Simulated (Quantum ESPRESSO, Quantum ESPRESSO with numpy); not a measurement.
# GaAs: band edges, effective masses and transport, part 6 of 6

Wanted: the gap, valleys, effective masses and constant-relaxation-time transport of GaAs.

Quantum ESPRESSO 7.5; DFT PBEsol, scalar-relativistic, plane waves, GBRV ultrasoft pseudopotentials.

So far. Step 4 (Ground state): At this level the gap is 0.44 eV on the k-mesh of the self-consistent run, which can miss the band edges. Step 6 (Bands along a path): On this path the gap is direct, 0.44 eV, with the valence top at Γ and the conduction bottom at Γ. The relaxed cell has a = 5.656 Å (conventional setting).

## 9. Curvature at the band edges

The curvature is taken from levels at small steps around each extremum, in 13 directions and at two step lengths.

Input file bands.in:

```
&control
  verbosity = 'high'
   calculation = 'bands'
   prefix = 'x'
   outdir = './tmp'
   pseudo_dir = './pseudo'
/
&system
  nbnd = 20
   ibrav = 0
   nat = 2
   ntyp = 2
   ecutwfc = 45.0
   ecutrho = 270.0
   occupations = 'fixed'
/
&electrons
  diago_full_acc = .true.
  diago_thr_init = 1.0d-9
   conv_thr = 1.0d-12
   mixing_beta = 0.7
   electron_maxstep = 100
/
ATOMIC_SPECIES
 Ga     69.7230  Ga.upf
 As     74.9216  As.upf
CELL_PARAMETERS angstrom
     0.000000000    2.827987136    2.827987136
     2.827987136    0.000000000    2.827987136
     2.827987136    2.827987136    0.000000000
ATOMIC_POSITIONS crystal
 Ga     0.000000000   0.000000000   0.000000000
 As     0.250000000   0.250000000   0.250000000
K_POINTS crystal
 212
   0.000000000  0.000000000  0.000000000 1
   0.000000000  0.003600705  0.003600705 1
   0.003600705  0.000000000  0.003600705 1
   0.003600705  0.003600705  0.000000000 1
   0.002546083  0.002546083  0.005092166 1
  -0.002546083  0.002546083  0.000000000 1
   0.002546083  0.005092166  0.002546083 1
  -0.002546083  0.000000000  0.002546083 1
      [... 204 more points cut here ...]
```

Started as:

```sh
$ OMP_NUM_THREADS=1 mpirun -n 8 pw.x -nk 8 -in bands.in > bands.out
```

Output:

```text
[banner, memory and clock lines left out]
Program PWSCF v.7.5

     Atomic positions and unit cell read from directory:
     ./tmp/x.save/

     Message from routine setup:
     using ibrav=0 with symmetry is DISCOURAGED, use correct ibrav instead

     G-vector sticks info

     bravais-lattice index     =            0
     lattice parameter (alat)  =       7.5577  a.u.
     unit-cell volume          =     305.2523 (a.u.)^3
     number of atoms/cell      =            2
     number of atomic types    =            2
     number of electrons       =        24.00
     number of Kohn-Sham states=           20
     kinetic-energy cutoff     =      45.0000  Ry
     charge density cutoff     =     270.0000  Ry
     Exchange-correlation= SLA  PW   PSX  PSC
                           (   1   4  10   8   0   0   0)

     celldm(1)=   7.557729  celldm(2)=   0.000000  celldm(3)=   0.000000
     celldm(4)=   0.000000  celldm(5)=   0.000000  celldm(6)=   0.000000

     crystal axes: (cart. coord. in units of alat)
               a(1) = (   0.000000   0.707107   0.707107 )
               a(2) = (   0.707107   0.000000   0.707107 )
               a(3) = (   0.707107   0.707107   0.000000 )

     reciprocal axes: (cart. coord. in units 2 pi/alat)
               b(1) = ( -0.707107  0.707107  0.707107 )
               b(2) = (  0.707107 -0.707107  0.707107 )
               b(3) = (  0.707107  0.707107 -0.707107 )

     PseudoPot. # 1 for Ga read from file:
     ./pseudo/Ga.upf
     Pseudo is Ultrasoft + core correction, Zval = 19.0
     Using radial grid of  871 points,  6 beta functions with:
                l(1) =   0
                l(2) =   0
                l(3) =   1
                l(4) =   1
                l(5) =   2
                l(6) =   2
     Q(r) pseudized with  8 coefficients,  rinner =    1.250   1.250   1.250
                                                       1.250   1.250

     PseudoPot. # 2 for As read from file:
     ./pseudo/As.upf
     Pseudo is Ultrasoft + core correction, Zval =  5.0
     Using radial grid of  875 points,  6 beta functions with:
                l(1) =   0
                l(2) =   0
                l(3) =   1
                l(4) =   1
                l(5) =   2
                l(6) =   2
     Q(r) pseudized with  8 coefficients,  rinner =    1.300   1.300   1.300
                                                       1.300   1.300

     atomic species   valence    mass     pseudopotential
     Ga               19.00    69.72300     Ga( 1.00)
     As                5.00    74.92160     As( 1.00)

     24 Sym. Ops. (no inversion) found

   Cartesian axes

     site n.     atom                  positions (alat units)
         1        Ga     tau(   1) = (   0.0000000   0.0000000   0.0000000  )
         2        As     tau(   2) = (   0.3535534   0.3535534   0.3535534  )

   Crystallographic axes

     site n.     atom                  positions (cryst. coord.)
         1        Ga     tau(   1) = (  0.0000000  0.0000000  0.0000000  )
         2        As     tau(   2) = (  0.2500000  0.2500000  0.2500000  )

     number of k points=   212
                       cart. coord. in units 2pi/alat
        k(    1) = (   0.0000000   0.0000000   0.0000000), wk =   0.0094340
        k(    2) = (   0.0050922  -0.0000000   0.0000000), wk =   0.0094340
        k(    3) = (  -0.0000000   0.0050922   0.0000000), wk =   0.0094340
        k(    4) = (  -0.0000000  -0.0000000   0.0050922), wk =   0.0094340
        k(    5) = (   0.0036007   0.0036007   0.0000000), wk =   0.0094340
        k(    6) = (   0.0036007  -0.0036007   0.0000000), wk =   0.0094340
        [...]

                       cryst. coord.
        k(    1) = (   0.0000000   0.0000000   0.0000000), wk =   0.0094340
        k(    2) = (   0.0000000   0.0036007   0.0036007), wk =   0.0094340
        k(    3) = (   0.0036007   0.0000000   0.0036007), wk =   0.0094340
        k(    4) = (   0.0036007   0.0036007  -0.0000000), wk =   0.0094340
        k(    5) = (   0.0025461   0.0025461   0.0050922), wk =   0.0094340
        k(    6) = (  -0.0025461   0.0025461   0.0000000), wk =   0.0094340
        [...]

     Dense  grid:    22995 G-vectors     FFT dimensions: (  40,  40,  40)

     Smooth grid:    12387 G-vectors     FFT dimensions: (  36,  36,  36)

     Dynamical RAM for                 wfc:       0.47 MB

     Dynamical RAM for     wfc (w. buffer):       0.47 MB

     Dynamical RAM for           str. fact:       0.70 MB

     Dynamical RAM for           local pot:       0.00 MB

     Dynamical RAM for          nlocal pot:       0.85 MB

     Dynamical RAM for                qrad:       2.64 MB

     Dynamical RAM for          rho,v,vnew:       2.52 MB

     Dynamical RAM for           G-vectors:       1.41 MB

     Dynamical RAM for          h,s,v(r/c):       0.07 MB

     Dynamical RAM for          <psi|beta>:       0.01 MB

     Dynamical RAM for                 psi:       0.95 MB

     Dynamical RAM for                hpsi:       0.95 MB

     Dynamical RAM for                spsi:       0.95 MB

     Dynamical RAM for      wfcinit/wfcrot:       0.96 MB

     Dynamical RAM for           addusdens:       8.51 MB

     The potential is recalculated from file :
     ./tmp/x.save/charge-density

     Starting wfcs are   16 randomized atomic wfcs +    4 random wfcs

     Band Structure Calculation
     Davidson diagonalization with overlap

     Computing kpt #:     1  of    27 on this pool

     Computing kpt #:     2  of    27 on this pool

     Computing kpt #:     3  of    27 on this pool

     Computing kpt #:     4  of    27 on this pool

     Computing kpt #:     5  of    27 on this pool

     Computing kpt #:     6  of    27 on this pool

     Computing kpt #:     7  of    27 on this pool

     Computing kpt #:     8  of    27 on this pool

     Computing kpt #:     9  of    27 on this pool

     Computing kpt #:    10  of    27 on this pool

     Computing kpt #:    11  of    27 on this pool

     Computing kpt #:    12  of    27 on this pool

     Computing kpt #:    13  of    27 on this pool

     Computing kpt #:    14  of    27 on this pool

     Computing kpt #:    15  of    27 on this pool

     Computing kpt #:    16  of    27 on this pool

[...]
Computing kpt #:    20  of    27 on this pool

     Computing kpt #:    21  of    27 on this pool

     Computing kpt #:    22  of    27 on this pool

     Computing kpt #:    23  of    27 on this pool

     Computing kpt #:    24  of    27 on this pool

     Computing kpt #:    25  of    27 on this pool

     Computing kpt #:    26  of    27 on this pool

     Computing kpt #:    27  of    27 on this pool

     ethr =  1.00E-09,  avg # of iterations = 59.7

     End of band structure calculation

          k = 0.0000 0.0000 0.0000 (  1471 PWs)   bands (ev):

   -86.9822 -86.9822 -86.9822  -7.5956  -7.5956  -7.5956  -7.5151  -7.5151
    -5.6088   7.1401   7.1401   7.1401   7.5820  10.8404  10.8404  10.8404
    14.5729  17.2726  17.2726  18.6231

          k = 0.0051-0.0000 0.0000 (  1471 PWs)   bands (ev):

   -86.9822 -86.9822 -86.9822  -7.5957  -7.5956  -7.5956  -7.5151  -7.5151
    -5.6086   7.1307   7.1394   7.1394   7.5913  10.8396  10.8414  10.8414
    14.5742  17.2676  17.2728  18.6235

          k =-0.0000 0.0051 0.0000 (  1471 PWs)   bands (ev):

   -86.9822 -86.9822 -86.9822  -7.5957  -7.5956  -7.5956  -7.5151  -7.5151
    -5.6086   7.1307   7.1394   7.1394   7.5913  10.8396  10.8414  10.8414
    14.5742  17.2676  17.2728  18.6235

          k =-0.0000-0.0000 0.0051 (  1471 PWs)   bands (ev):

   -86.9822 -86.9822 -86.9822  -7.5957  -7.5956  -7.5956  -7.5151  -7.5151
    -5.6086   7.1307   7.1394   7.1394   7.5913  10.8396  10.8414  10.8414
    14.5742  17.2676  17.2728  18.6235

     [... levels at further points cut ...]
          k = 0.0110-0.0110-0.0110 (  1471 PWs)   bands (ev):

   -86.9822 -86.9822 -86.9822  -7.5959  -7.5956  -7.5956  -7.5151  -7.5151
    -5.6059   7.0227   7.1358   7.1358   7.6874  10.8432  10.8468  10.8468
    14.5913  17.2397  17.2397  18.6034

     XML data file, pseudopotentials, collected wavefunctions
```

Elapsed: 7 s, on 8 MPI ranks of AMD EPYC 9B45 (Zen 5), shared host; peak memory 0.09 GiB; 54 s of CPU time.

Numbers from this step:

| Item | Value |
| --- | --- |
| gap | 0.4419 eV |
| least direct gap at the extrema | 0.4419 eV |

Principal masses from central differences at 0.008 and 0.03 1/Å; none where several bands meet, where no mass tensor could be fitted or where the gap at the point is too small for a parabola; 0.04 and 0.08 1/Å away from Γ, extrapolated to zero step, since the plane-wave count jumps with k. Band extrema:

| band | point | k1 | k2 | k3 | valleys in the zone | degeneracy | E - E_VBM (eV) | direct gap there (eV) | m1 (m_e) | m2 (m_e) | m3 (m_e) | DOS mass of one valley (m_e) | conductivity mass (m_e) | non-parabolicity (1/eV) |
| --- | --- | --- | --- | --- | --- | --- | --- | --- | --- | --- | --- | --- | --- | --- |
| conduction | Γ | 0 | 0 | 0 | 1 | 1 | 0.4419 | 0.4419 | 0.0262 | 0.0262 | 0.0262 | 0.0262 | 0.0262 | 2.2 |
| conduction | L | 0 | 0 | -0.5 | 4 | 1 | 0.9245 | 2.069 | 0.0991 | 0.0991 | 1.67 | 0.254 | 0.144 | 0.35 |
| conduction | Γ-X 0.86 | 0 | 0.4301 | 0.4301 | 6 | 1 | 1.311 | 3.92 | 0.213 | 0.213 | 1.11 | 0.37 | 0.292 | - |
| valence | Γ | 0 | 0 | 0 | 1 | 3 | 0 | 0.4419 | - | - | - | - | - | - |

Cartesian directions of the cell. Directional masses, by row:

```csv
band,point,branch from the edge,offset from the edge (eV),m along 100 (m_e),m along 010 (m_e),m along 001 (m_e),m along 110 (m_e),m along 101 (m_e),m along 011 (m_e),m along 111 (m_e)
conduction,Γ,1,0,0.0261,0.0261,0.0261,0.0262,0.0262,0.0262,0.0262
conduction,L,1,0,0.144,0.144,0.144,0.266,0.0992,0.0992,0.111
conduction,Γ-X 0.86,1,0,1.12,0.213,0.213,0.358,0.358,0.214,0.292
valence,Γ,1,0,0.34,0.34,0.34,2.45,2.45,2.45,0.8
valence,Γ,2,0,0.34,0.34,0.34,0.34,0.34,0.34,0.8
valence,Γ,3,0,0.026,0.026,0.026,0.0245,0.0245,0.0245,0.024
```

The band alignment (eV, zero at the valence-band maximum):

```csv
,energy (eV)
conduction Γ,0.44
conduction L,0.93
conduction Γ-X 0.86,1.31
valence Γ,0.00
valence Γ,0.00
valence Γ,0.00
```

The refined gap is 0.442 eV, within a few meV of the value on the ground-state mesh. The valence top is threefold here, which spin–orbit coupling would split.

## 10. Boltzmann transport at constant relaxation time

The bands are interpolated by star functions and summed on a fine mesh. With rigid bands and one relaxation time τ, the Seebeck coefficient is free of τ and the conductivities scale with it.

This step: DFT PBEsol, scalar-relativistic, plane waves, GBRV ultrasoft pseudopotentials (Quantum ESPRESSO with numpy post-processing).

This step gave:

```
hole density-of-states mass at 300 K     : 1.1 m_e, all valleys
electron density-of-states mass at 300 K : 0.0452 m_e, all valleys; rough where light
gap used                                 : 0.4419 eV
```

Rigid bands, constant relaxation time; rows that the mesh does not resolve are left out; x, y and z agree. Transport, by row:

```csv
T (K),"doping (cm^-3, + holes)",mu - E_VBM (eV),S x (uV/K),sigma/tau x (1/(Ω m s)),kappa_e/tau x (W/(m K s)),S² sigma/tau x (W/(m K² s)),"R_H, B along z (cm³/C)",Lorenz number (1e-8 V²/K²),conductivity mass (m_e),minority/majority carriers,mean S with tau ~ 1/DOS (uV/K)
300,-1.00e21,1.347,-29.6,1.35e20,9.99e14,1.19e11,-0.0051,2.46,0.208,6.80e-25,17.7
300,-3.00e20,1.128,-42.1,5.19e19,3.67e14,9.19e10,-0.0179,2.35,0.163,1.10e-20,-18.8
300,-1.00e20,1.007,-69.4,2.10e19,1.53e14,1.01e11,-0.0586,2.44,0.134,3.50e-18,22.5
300,1.00e17,0.1466,735.9,7.28e15,4.60e10,3.95e9,82.4,2.1,0.387,2.60e-5,629.3
300,1.00e18,0.0868,538.2,7.29e16,4.43e11,2.11e10,8.24,2.02,0.386,2.60e-7,466.3
300,3.00e18,0.0578,444,2.20e17,1.33e12,4.33e10,2.73,2.02,0.385,2.80e-8,373.1
300,1.00e19,0.0247,342.2,7.39e17,4.44e12,8.65e10,0.808,2,0.381,2.40e-9,273.6
300,3.00e19,-0.0089,252.4,2.27e18,1.33e13,1.45e11,0.257,1.96,0.372,2.10e-10,191.3
300,1.00e20,-0.056,158.9,7.95e18,4.47e13,2.01e11,0.0694,1.87,0.354,1.00e-11,122.7
300,3.00e20,-0.1259,79.5,2.44e19,1.53e14,1.54e11,0.0204,2.09,0.347,2.30e-13,58.8
300,1.00e21,-0.282,36.9,7.20e19,5.19e14,9.80e10,0.00563,2.4,0.392,1.70e-16,19
600,-1.00e21,1.329,-57.2,1.32e20,1.98e15,4.30e11,-0.00518,2.5,0.214,6.30e-13,13.1
600,-3.00e20,1.115,-82.6,5.05e19,7.12e14,3.45e11,-0.0181,2.35,0.167,1.30e-10,-8.5
600,-1.00e20,0.9825,-117.3,2.03e19,3.22e14,2.79e11,-0.0601,2.65,0.139,5.20e-9,67.8
600,-3.00e19,0.8633,-110.3,8.18e18,1.77e14,9.96e10,-0.22,3.61,0.103,1.70e-7,38.5
600,1.00e17,0.3249,-112,5.32e16,9.03e12,6.67e8,-45.6,28.3,-,0.42,-345.9
600,1.00e18,0.2335,521.8,8.57e16,6.24e12,2.33e10,2.39,12.1,0.333,0.013,-379.4
600,3.00e18,0.177,512.6,2.36e17,4.36e12,6.20e10,2.07,3.08,0.359,0.0014,-24.9
600,1.00e19,0.1136,420,7.79e17,8.59e12,1.37e11,0.67,1.84,0.362,1.30e-4,297.4
600,3.00e19,0.0534,327,2.34e18,2.44e13,2.51e11,0.222,1.73,0.361,1.30e-5,272.5
600,1.00e20,-0.0205,225.9,7.86e18,8.32e13,4.01e11,0.0646,1.76,0.359,9.60e-7,184.9
600,3.00e20,-0.1096,139.2,2.34e19,2.70e14,4.53e11,0.0203,1.92,0.362,5.70e-8,104.7
600,1.00e21,-0.2735,71.5,7.13e19,9.65e14,3.64e11,0.00559,2.25,0.395,7.20e-10,40.7
900,-3.00e20,1.089,-121.3,4.82e19,1.06e15,7.10e11,-0.0186,2.44,0.175,4.80e-7,22.9
900,-1.00e20,0.9422,-158.6,1.93e19,4.98e14,4.84e11,-0.0622,2.87,0.146,9.50e-6,51.3
900,-3.00e19,0.801,-165.2,7.56e18,2.61e14,2.06e11,-0.231,3.83,0.112,2.00e-4,-2.3
900,-1.00e19,0.6663,-162.2,3.36e18,1.17e14,8.82e10,-0.696,3.86,0.0843,0.0033,-66.4
900,-1.00e18,0.4559,-195.7,6.88e17,4.90e13,2.63e10,-3.97,7.92,-,0.34,-177.6
900,-1.00e17,0.4145,-153.9,4.88e17,5.93e13,1.16e10,-5.14,13.5,-,0.9,-210.2
900,1.00e17,0.4054,-136,4.57e17,6.23e13,8.45e9,-5.31,15.2,-,0.9,-218.3
900,1.00e18,0.368,-18.5,3.71e17,7.43e13,1.28e8,-5.1,22.3,-,0.36,-251.6
900,3.00e18,0.3102,246.1,3.77e17,7.48e13,2.29e10,-1.87,22,-,0.085,-292
900,1.00e19,0.2221,418,8.13e17,4.51e13,1.42e11,0.363,6.16,0.35,0.0092,-242.6
900,3.00e19,0.1348,367.9,2.31e18,4.73e13,3.12e11,0.198,2.28,0.367,0.001,72.7
900,1.00e20,0.032,271.3,7.62e18,1.25e14,5.61e11,0.0613,1.82,0.37,8.10e-5,198.5
900,3.00e20,-0.0798,183.1,2.25e19,3.83e14,7.54e11,0.0198,1.89,0.376,6.40e-6,138.4
900,1.00e21,-0.2588,103.5,7.00e19,1.34e15,7.51e11,0.00548,2.13,0.402,1.90e-7,64.3
```

Mean of the diagonal. The Seebeck coefficient by p-type doping:

```csv
p-type doping (cm^-3),300 K (μV/K),600 K (μV/K),900 K (μV/K)
1.0e17,736,-112,-136
1.0e18,538,522,-18.5
3.0e18,444,513,246
1.0e19,342,420,418
3.0e19,252,327,368
1.0e20,159,226,271
3.0e20,79.5,139,183
1.0e21,36.9,71.5,104
```

The density of states by energy, zero at the valence-band maximum; read off at these points:

| energy (eV) | density of states (states/eV/cell) |
| --- | --- |
| -1.50 | 1.35 |
| -1.40 | 1.38 |
| -1.30 | 1.24 |
| -1.20 | 1.26 |
| -1.10 | 1.10 |
| -1.00 | 0.814 |
| -0.94 | 0.83 |
| -0.90 | 0.716 |
| -0.80 | 0.606 |
| -0.70 | 0.540 |
| -0.60 | 0.459 |
| -0.50 | 0.366 |
| -0.40 | 0.339 |
| -0.30 | 0.277 |
| -0.20 | 0.196 |
| -0.10 | 0.139 |
| 0.00 | 0.014 |
| 0.10 | 0 |
| 0.20 | 0 |
| 0.30 | 0 |
| 0.40 | 0 |
| 0.50 | 0 |
| 0.60 | 0.00400 |
| 0.70 | 0.00100 |
| 0.80 | 0.004 |
| 0.90 | 0.003 |
| 1.00 | 0.058 |
| 1.10 | 0.064 |
| 1.20 | 0.124 |
| 1.30 | 0.144 |
| 1.40 | 0.282 |
| 1.50 | 0.472 |
| 1.60 | 0.616 |
| 1.70 | 0.717 |
| 1.80 | 0.837 |
| 1.90 | 0.924 |
| 1.92 | 1.06 |

The hot, lightly doped rows show conduction by both carriers. Its onset is set by the gap, which a semilocal level does not get right.

Settings: bands on 18×18×18 points, 1247 star functions (5 a point), sums on 108×108×108; no shift of the gap.

The thermal density-of-states mass of electrons, 0.045 mₑ, differs from 0.026 mₑ from the curvature and the valley count: the sum on the mesh is rough for so light a band.

## 11. What came out

| Quantity | Value |
| --- | --- |
| gap | 0.442 eV, direct |
| valence-band maximum | Γ |
| conduction-band minimum | Γ |
| electron masses (mₑ) | 0.0262, 0.0262, 0.0262 |
| hole masses along [100], from the top branch down (mₑ) | 0.34, 0.34, 0.026 |
| hole masses along [111], from the top branch down (mₑ) | 0.8, 0.8, 0.024 |
| Seebeck coefficient at 300 K, p-type 1e19 cm⁻³ (x, y, z) | 342, 342, 342 µV/K |

GaAs has a direct gap of 0.44 eV at this level, from Γ to Γ, with conductivity masses of 0.026 mₑ (from the curvature) for electrons and 0.39 mₑ (thermal average) for holes. The conduction valley is nearly isotropic. It turns non-parabolic quickly (2.2 per eV), so the mass rises with filling. The valence top is 3-fold degenerate, so holes have several branches whose masses depend on direction. Spin–orbit coupling, left out here, would split a branch off, which lowers the hole density of states and the p-type Seebeck coefficient. At 1e20 cm⁻³ and 300 K the power factor over τ is larger for holes, by a factor of 2.0; equal relaxation times are assumed, which favours heavy bands. At low doping and high temperature, carriers excited across this gap cut the Seebeck coefficient and raise the Lorenz number. In a two-band k·p picture mₑ/m* = 1 + E_P/E_g, which gives a Kane energy of 16 eV: the mass scales with the gap, so a level that opens the gap makes the electrons heavier. Between 1e17 and 1e18 cm⁻³ the Seebeck coefficient of holes falls by 198 µV/K, the (k/e) ln 10 = 198 µV/K a decade of a non-degenerate gas. Semilocal functionals usually give gaps that are too small, and light masses that are too light along with them. Spin–orbit coupling is left out, which can shift and split bands of the heavier elements.

Calculation against experiment:

```
                  quantity  measured  PBEsol GBRV ultrasoft, Quantum ESPRESSO
    lattice constant a (Å)     5.653                           5.656 (+0.1 %)
band gap (direct gap) (eV)     1.418                          0.44 (-0.98 eV)
```

Measured values from pmc:9457441 (2022) and arxiv:0805.2212 (2008).

**Verdict.** The lattice constant a is off by +0.1 %: good agreement. The band gap is off by -0.98 eV: a clear miss. Local and semilocal functionals usually give gaps below the measured ones. An optical gap can lie under the band gap by the exciton's binding. Zero-point and thermal motion shift the measured gap. The grades are ours: good and fair within 0.7 and 1.5 % for the lattice constant a. For lattice constants the calculation has a static lattice, without zero-point motion or thermal expansion.

[Launcher and loader lines and one remark on files are left out of these logs.]

[Logs are printed without paths, hosts, clocks, repeated set-up lines and the standing remarks that a program may print on its own settings, such as how far it seeks lower states.]

[Hosts, paths, dates, database ids (printed as entryN), source tags and the programs' standing remarks are cut or masked in the printed files.]
